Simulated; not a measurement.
# Na_Zn-H (0) in a 96-atom cell of ZnO (P6_3mc), part 2 of 2

Wanted: the geometry of Na_Zn-H at charge 0 in ZnO (P6_3mc), and the states that it brings. We take a cell of 96 host atoms with 1 Na put on a site of the host and 1 H added.

Plane-wave PAW DFT, PBE; relaxation and single points of a defect supercell.

So far. Step 2 (Relaxation, PBE): Neighbours of the added atoms: H97: O12 0.98, O10 2.22, Zn5 2.22 Å.

### 3. Levels and charges at this geometry

Level of this step: plane-wave PAW DFT, PBE; single point of a neutral defect supercell on the structure relaxed with PBE.

This run also reports how far each state near the gap is spread, and the spin density at the nuclei.

File q0_M2.point/input.yaml:

```yaml
crystal:
  checkpoint: "../q0_M2.relax_smeared.run"
  host: checkpoint
basis:
  ecutwfc: 420
  xc_grid: 2
hamiltonian:
  xc: pbe
kpoints:
  mp_grid: { grid: [1, 1, 1] }
magnetization:
  spin_polarized: true
  initial_magnetization: 2
  spin_locking: { lock_magnetization: hard }
scf:
  occupations: { method: fermi_dirac, width: 0.01 }
  max_iter: 60
output:
  forces: true
  eigenvalues: true
  charged_corrections:
    epsilon: [5.21, 5.21, 5.27]
    static_epsilon: [10.55, 10.55, 11.59]
    defect_position: [0.5, 0.333333, 0.499225]
  eigenstates: { localisation: true }
  populations: true
  efg: {}
  band_densities: [{ bands: [v1, v1] }, { bands: [c1, c1] }]
  write_density: true
  write_potential: true
  volumetric_format: npy
  elf: true
checkpoint:
  read: "../q0_M2.relax_smeared.run"
  write: "../q0_M2.point.run"
  compress: false
  write_wavefunctions: false
  write_every: 100000
```

Command:

```bash
$ dft run input.yaml --threads 4 --pin off --max-ram 7536MiB --backend cpu --events-out ev --progress --plain --runs-dir out
```

Numbers of over 12 decimals in the logs are rounded to 6 here.

The log of the run:

```text
[...]
crystal.checkpoint: the structure is that of <dir>, a `relax` run, at its step 7: its result, under pbe at a charge of 0 e; 97 atoms read, 0 with a starting moment; crystal.structure_sha256 for this input is
[...]
Crystal: 97 atoms, lattice volume = 1183.109 Å³
Basis set: ecut = 420 eV, 23045 PW (Γ), exchange–correlation on 160×160×144 points (8 copies of the dense FFT grid, shifted against one another)
Bands: 529, of which v1, the nominal top of the filled ones, is band 431 counted from 1 (430 counted from 0)
Symmetry: 1 space group operations
[...]
k-points: 1
[...]
Starting moments: Σ|m| = 2 μB on 97 of 97 sites; this step starts from the density that it was given
[...]
SCF iter   1: F=—  HF=-184750.475887 eV  |F-HF|=—  |Δ(HF+E_count)|=         —  Δρ=6.69e-7 (↑6.46e-7 ↓6.69e-7)  dr2=9.44e-8  dr2_m=1.92e-10  M=2.000 μB ∫|m|=2.005 μB  β_m=0.30  ethr=3.46e-11  ⟨swp⟩=3.0  Hψ=2628  notcnv=0
[...]
SCF iter   2: F=-184750.475887 eV  HF=-184750.475887 eV  |F-HF|=5.73e-8  |Δ(HF+E_count)|=   1.02e-9  Δρ=5.42e-7 (↑5.28e-7 ↓5.42e-7)  dr2=7.99e-8  dr2_m=1.25e-10  M=2.000 μB ∫|m|=2.005 μB  ethr=1.09e-11  ⟨swp⟩=8.0  Hψ=6276  notcnv=0
SCF 1 converged in 2 iterations: F = -184750.475887 eV  dr2 = 7.99e-8
[...]
SCF converged after 2 iterations
Magnetization: 2.0000 μB (432.0000 up, 430.0000 down)
Absolute magnetization: 2.0057 μB (∫|ρ↑−ρ↓|, with the PAW one-centre terms)
[...]
Per-site moments (μB) at R_I (Å): [(0.0064097, 0.817236), (0.00702953, 0.820287), (0.00583028, 0.801876), [... 94 left out ...]
Free energy (F): -184750.475887 eV
[...]
Internal energy: -184750.462496 eV  (E = F + TS)
E sigma→0 (E₀):  -184750.469191 eV
Entropy (-TS):   -0.013392 eV (-0.138 meV/atom)
Fermi energy:    7.067555 (↑ 8.724428, ↓ 6.685210) eV
[...]
--- Forces (eV/Å), atoms counted from 1 ---
  atom   1  Zn     0.00217269     0.00096249     0.00062049
  atom   2  Zn    -0.00020766     0.00074678    -0.00026754
  [... 9 atoms left out ...]
  atom  12  O     -0.00078511     0.00017097    -0.00122597
  [... 36 atoms left out ...]
  atom  49  Zn    -0.00498930    -0.00094076    -0.00102122
  [... 2 atoms left out ...]
  atom  52  Na    -0.00089173    -0.00068067     0.00158773
  atom  53  Zn     0.00072550    -0.00158616    -0.00111984
  [... 4 atoms left out ...]
  atom  58  O     -0.00068684    -0.00031184     0.00150854
  [... 2 atoms left out ...]
  atom  61  Zn    -0.00241659    -0.00090868     0.00084761
  [... 5 atoms left out ...]
  atom  67  O      0.00109670     0.00145736     0.00201897
  [... 10 atoms left out ...]
  atom  78  Zn    -0.00174399     0.00110529    -0.00112869
  [... 4 atoms left out ...]
  atom  83  O     -0.00016174     0.00032481     0.00260082
  [... 2 atoms left out ...]
  atom  86  Zn    -0.00175800    -0.00149587     0.00121574
  [... 11 atoms left out ...]
  max |Σ_I F_I| component: 7.31e-5 eV/Å
--- PAW observables at the nuclei: V_zz in 10²¹ V/m², potentials from the cell's mean, atoms counted from 1 ---
  [... 22 lines on atoms farther from the defect left out ...]
  atom  12  O  V_zz =    +8.982787   η = 0.0191   by run symmetry: allowed
            electrostatic potential = -622.381414 V   contact ρ = 2157.203952 e/Å³   contact ρ_s (e/Å³): all electrons +0.303230, valence +0.299606
  [... 72 lines on atoms farther from the defect left out ...]
  atom  49  Zn V_zz =    -2.104394   η = 0.4388   by run symmetry: allowed
[...]
atom  52  Na V_zz =    +0.831558   η = 0.2694   by run symmetry: allowed
[...]
atom  53  Zn V_zz =    -2.773785   η = 0.0383   by run symmetry: allowed
[...]
atom  58  O  V_zz =    -5.897527   η = 0.0757   by run symmetry: allowed
[...]
atom  61  Zn V_zz =    -2.445110   η = 0.2324   by run symmetry: allowed
[...]
atom  67  O  V_zz =    -6.565854   η = 0.0029   by run symmetry: allowed
[...]
atom  78  Zn V_zz =    -2.772072   η = 0.0402   by run symmetry: allowed
[...]
atom  83  O  V_zz =    -5.901922   η = 0.0762   by run symmetry: allowed
[...]
atom  86  Zn V_zz =    -2.448695   η = 0.2321   by run symmetry: allowed
[...]
--- Band table (eV) ---
[...]
--- Löwdin populations: 97 sites ---
  site symbol       q [e]    m [muB]
     0     Zn     10.5872     0.0186
     1     Zn     10.5840     0.0186
  [... 9 atoms left out ...]
    11      O      6.9883     0.0066
  [... 36 atoms left out ...]
    48     Zn     10.5770     0.0178
  [... 2 atoms left out ...]
    51     Na      8.3327     0.0249
    52     Zn     10.5772     0.0177
  [... 4 atoms left out ...]
    57      O      7.2459     0.0392
  [... 2 atoms left out ...]
    60     Zn     10.5789     0.0183
  [... 5 atoms left out ...]
    66      O      7.2453     0.0333
  [... 10 atoms left out ...]
    77     Zn     10.5773     0.0177
  [... 4 atoms left out ...]
    82      O      7.2459     0.0392
  [... 2 atoms left out ...]
    85     Zn     10.5789     0.0183
  [... 11 atoms left out ...]
  spilling = 0.009436 (of n_electrons = 862.000000)
--- Band densities, each state counted as filled ---
  window                                       electrons  max residual (eV)  cut levels
  bands: [v1, v1]                    1.000000 + 1.000000             1.5e-8           0
  bands: [c1, c1]                    1.000000 + 1.000000             6.3e-6           0
```

Wall time 50 s (4 threads of Arm Neoverse V1, shared host); peak memory 3.1 GiB; 3.2 min of CPU time.

From eigenstates.tsv, first k-point; energies on the run's zero. The participation number counts the atoms that a state is spread over, of 97; bands count from 0.

```
spin  band  energy (eV)  occupation  participation  largest share on  share
down   425        6.316        1.00           70.9               O67   0.03
down   426        6.328        1.00           43.0               O67   0.05
down   427        6.397        1.00           34.5               O58   0.10
down   428        6.613        1.00           69.5               O58   0.03
down   429        6.681        0.61           79.4               O68   0.02
down   430        6.690        0.39           73.9               O58   0.03
down   431        7.488        0.00           95.3               Zn5   0.01
down   432       10.040        0.00           77.6               Zn3   0.03
down   433       10.107        0.00           76.9               Zn4   0.02
down   434       10.353        0.00           60.7               Zn5   0.03
down   435       10.407        0.00           67.6              Zn15   0.03
  up   426        6.299        1.00           42.8               O67   0.05
  up   427        6.353        1.00           37.8               O58   0.09
  up   428        6.596        1.00           70.2               O58   0.03
  up   429        6.648        1.00           76.2               O58   0.03
  up   430        6.650        1.00           79.7               O68   0.02
  up   431        7.445        1.00           95.2               Zn5   0.01
  up   432       10.004        0.00           77.7               Zn3   0.03
  up   433       10.072        0.00           77.0               Zn4   0.02
  up   434       10.309        0.00           60.8               Zn5   0.03
  up   435       10.364        0.00           67.7              Zn15   0.03
  up   436       10.400        0.00           65.7              Zn54   0.03
```

Valence electrons by atom (Löwdin), nearest atoms first, with the excess over far atoms of the same element, which can also hold differences between inequivalent host sites (the log counts sites from 0):

```
atom  distance from the centre (Å)  electrons  excess
Na52                          0.15      8.333       -
 O58                          2.17      7.246   0.002
 O67                          2.17      7.245   0.002
 O83                          2.17      7.246   0.002
 O12                          2.46      6.988  -0.255
Zn61                          3.24     10.579  -0.007
Zn86                          3.24     10.579  -0.007
Zn53                          3.26     10.577  -0.009
```

The atoms' spheres hold 1.24 of the 2 μB, none over 0.04 μB.

Isotropic hyperfine couplings from the contact spin densities (Fermi contact term with core polarisation, no dipolar part), the largest:

```
atom  isotope  distance from the centre (Å)  contact spin density (e/Å³)  A (MHz)
 O20      17O                          3.87                        0.468    -21.0
 O45      17O                          3.87                        0.468    -21.0
 O55      17O                          3.29                        0.449    -20.2
 O19      17O                          6.02                        0.448    -20.1
 O43      17O                          6.01                        0.446    -20.0
 O91      17O                          6.02                        0.446    -20.0
  O7      17O                          6.54                        0.444    -20.0
 O21      17O                          3.85                        0.444    -19.9
 O92      17O                          3.86                        0.444    -19.9
 O11      17O                          3.85                        0.442    -19.9
```

Spin density in the ac plane at fractional y = 0.333, through the centre, with atoms of Zn and O and Na and H within 0.45 Å of it.

Ten even steps from '0' (-0.02 × 1e-2 e/Å³) to '9' (3.74 × 1e-2 e/Å³), each cell a mean:
```
10000000025310012100000001231001
00000000024420000000000002662000
00000000000000000000000000000000
00000000000000000000000000000000
00000000000000000000000000000000
00000000013300022100000001330000
32000000001100289400000000210003
63000000000000123200000000000015
00000000000000000000000000000000
00000000000000000000000000000000
00000000000000000000000000000000
31000000000000000000000000000002
10000000000000000000000001341001
00000000120000000000000002562000
00000000010000000000000000000000
00000000000000000000000000000000
00000000000000000000000000000000
00000000000000000000000001330000
32000000002200022100000000110002
64000000000000056200000000000014
00000000000000000000000000000000
00000000000000000000000000000000
00000000000000000000000000000000
31000000000000024100000000000002
```
Columns run along a (11.4 Å), rows up along c (10.6 Å). Atoms in or near the plane, at fractional coordinates: Zn at (0.34, 0.23), Zn at (0.00, 0.50), O at (0.00, 0.19), O at (0.30, 0.42), Zn at (0.33, 0.76), Zn at (0.00, 0.00), O at (0.00, 0.69), O at (0.33, 0.95), Zn at (0.83, 0.25), Na at (0.49, 0.49), O at (0.50, 0.19), O at (0.83, 0.44), Zn at (0.83, 0.75), Zn at (0.50, 0.00) and more.

ELF in the ac plane at fractional y = 0.333, through the centre, with atoms of Zn and O and Na and H within 0.45 Å of it. It is the smooth field of the valence electrons, not physical close to the nuclei.

Values, 13 rows by 16 columns, each cell a mean:
```
0.09 0.11 0.03 0.15 0.71 0.58 0.61 0.10 0.07 0.12 0.04 0.14 0.69 0.60 0.61 0.11
0.08 0.04 0.02 0.08 0.43 0.58 0.39 0.09 0.09 0.05 0.02 0.08 0.48 0.64 0.47 0.10
0.30 0.12 0.03 0.07 0.13 0.05 0.12 0.39 0.46 0.17 0.03 0.07 0.14 0.06 0.12 0.24
0.68 0.46 0.05 0.07 0.12 0.04 0.19 0.70 0.66 0.47 0.05 0.07 0.11 0.03 0.17 0.70
0.69 0.41 0.03 0.03 0.08 0.13 0.24 0.70 0.74 0.37 0.03 0.03 0.09 0.13 0.22 0.68
0.15 0.13 0.03 0.03 0.10 0.09 0.04 0.26 0.25 0.04 0.01 0.03 0.10 0.17 0.12 0.14
0.03 0.13 0.05 0.28 0.68 0.65 0.16 0.49 0.50 0.07 0.02 0.11 0.58 0.70 0.44 0.05
0.13 0.08 0.19 0.86 0.62 0.76 0.27 0.24 0.21 0.02 0.01 0.13 0.68 0.64 0.62 0.14
0.08 0.04 0.08 0.40 0.43 0.38 0.14 0.08 0.08 0.04 0.02 0.06 0.23 0.30 0.21 0.08
0.64 0.30 0.05 0.07 0.13 0.04 0.12 0.55 0.66 0.31 0.04 0.08 0.12 0.01 0.12 0.53
0.63 0.53 0.05 0.06 0.13 0.07 0.18 0.71 0.63 0.54 0.05 0.05 0.12 0.11 0.24 0.72
0.46 0.22 0.03 0.03 0.07 0.10 0.12 0.41 0.48 0.23 0.03 0.02 0.05 0.06 0.13 0.41
0.05 0.14 0.04 0.07 0.37 0.56 0.29 0.08 0.05 0.15 0.05 0.06 0.30 0.49 0.25 0.07
```
Columns run along a (11.4 Å), rows up along c (10.6 Å). Atoms in or near the plane, at fractional coordinates: Zn at (0.34, 0.23), Zn at (0.00, 0.50), O at (0.00, 0.19), O at (0.30, 0.42), Zn at (0.33, 0.76), Zn at (0.00, 0.00), O at (0.00, 0.69), O at (0.33, 0.95), Zn at (0.83, 0.25), Na at (0.49, 0.49), O at (0.50, 0.19), O at (0.83, 0.44), Zn at (0.83, 0.75), Zn at (0.50, 0.00) and more.

Valence density in the ac plane at fractional y = 0.333, through the centre, with atoms of Zn and O and Na and H within 0.45 Å of it. It is the smooth field of the valence electrons, not physical close to the nuclei.

Ten steps, logarithmic in the rise over the least value, from '_' (0 e/Å³) to '@' (30 e/Å³), each cell a mean:
```
%%++::__________::==****==::--##%%**::__________..==++++==::--##
--::..__________::==****==::..----::..__________::==****==::..::
________________..::====::..____________________..--====--..____
__________________..::::..________________________..::::..______
________________..--++++--..........____________..--====::..____
--::..__________..++@@@@++::::====--..__________::**@@@@++::..::
**==::__________..==####==::==****++::__________..++%%%%==::--++
**++::____________..::::....--++**==::____________::----::::==**
==--..______________________::----::..____________________..::==
::..__________________________....__________________________..::
++--..______________________::====..______________________..::++
@@**::__________..::....__..++%%%%++____________..::--::::::==%%
%%++::______..::==++==::....++%%##==____________::==++++==::==##
--::..______::==++****==..__..----..____________::==****==::..::
____________::====++++--..______________________..--====::..____
____________....::::::..__________________________..::::..______
________________....::::..______________________..--++++::..____
--::..__________..==####==....::--::..__________::++@@@@++::..::
**==::__________..++@@@@**::--++**++::__________..++%%%%==::--++
**++::..________..--++++--::--****++::..__________..--::....--**
==--..____________..........::====--..____________________..::==
::....______________________..::::....______________________..::
++--..______________..______::====--..____________________..::==
@@##::__________..::----::..--%%@@##::____________..::::::..==%%
```
Columns run along a (11.4 Å), rows up along c (10.6 Å). Atoms in or near the plane, at fractional coordinates: Zn at (0.34, 0.23), Zn at (0.00, 0.50), O at (0.00, 0.19), O at (0.30, 0.42), Zn at (0.33, 0.76), Zn at (0.00, 0.00), O at (0.00, 0.69), O at (0.33, 0.95), Zn at (0.83, 0.25), Na at (0.49, 0.49), O at (0.50, 0.19), O at (0.83, 0.44), Zn at (0.83, 0.75), Zn at (0.50, 0.00) and more.

From the caveats of place-levels on the PBE run of this state at the zone centre alone, each cut to its opening words:

- charge 0 (2 μB): its only k-point is the zone centre, where a defect's energies can be off by tenths of an eV or more
- charge 0 (2 μB): its displacements don't fall off away from the defect: farther atoms stand 0.011 Å off the host's places
- charge 0 (2 μB): its moments are held at its close (magnetization.spin_locking), by a field of 0.380 eV a Bohr magneton, and its energy and levels are of the state that this [...]
- charge 0 (2 μB): flagged: stability check not made

### 4. Summary of results

* charge: 0
* total moment: 2.00 μB, locked in the input
* energy over the lowest state of this charge, uncorrected: 0.76 eV
* energy gained in the first finished relaxation of this state as set up: 3.18 eV, from the start as set up
* largest displacement from the places given at the start: 0.46 Å
* atoms nearest to the centre: Na 0.15, O 2.17, O 2.17, O 2.17, O 2.46, Zn 3.24, Zn 3.24, Zn 3.26, Zn 3.26, Zn 3.28, Zn 3.28, O 3.29, Zn 3.30 Å
* states at the filling edge: filled in part

At charge 0 the cell relaxes by 3.18 eV from its start (a figure that depends in part on that start) in its first finished relaxation; after the last one (PBE) atoms stand up to 0.46 Å from the places given at the start. place-levels (PBE) holds charge 0 at 0 μB (lowest) and 2 μB (0.76 eV over the lowest). Another run of this charge, with another spin or start, lies 0.76 eV lower under PBE at the zone centre alone, so this is not the ground state. The energy fell by 3.178 eV from the randomly displaced start; against the sites as typed, O12 ends farthest off, by 0.46 Å, once the mean shift is taken out. Under PBE at the zone centre alone, some levels at the filling edge are filled in part, under a smearing of 0.01 eV. Under PBE the spin or a carrier reads as spread out; as far as it is, those hyperfine couplings shrink as the cell grows and aren't those of a centre alone. What this leaves open: sampling at the zone centre alone can move energies of charged and open-shell states by tenths of an eV or more in cells of this size; PBE makes the gap too small and tends to spread out bound carriers.

[Logs are printed without paths, hosts, clocks, repeated set-up lines and the standing remarks that a program may print on its own settings, such as how far it seeks lower states.]

[Hosts, paths, dates, database ids (printed as entryN), source tags and the programs' standing remarks are cut or masked in the printed files.]

[A defect's name tells the site on which it was built; relaxed atoms can leave that site.]

[For some hosts the program warned that the k-mesh of the response run may be too coarse for force constants and the static dielectric constant; such warnings are not shown here.]
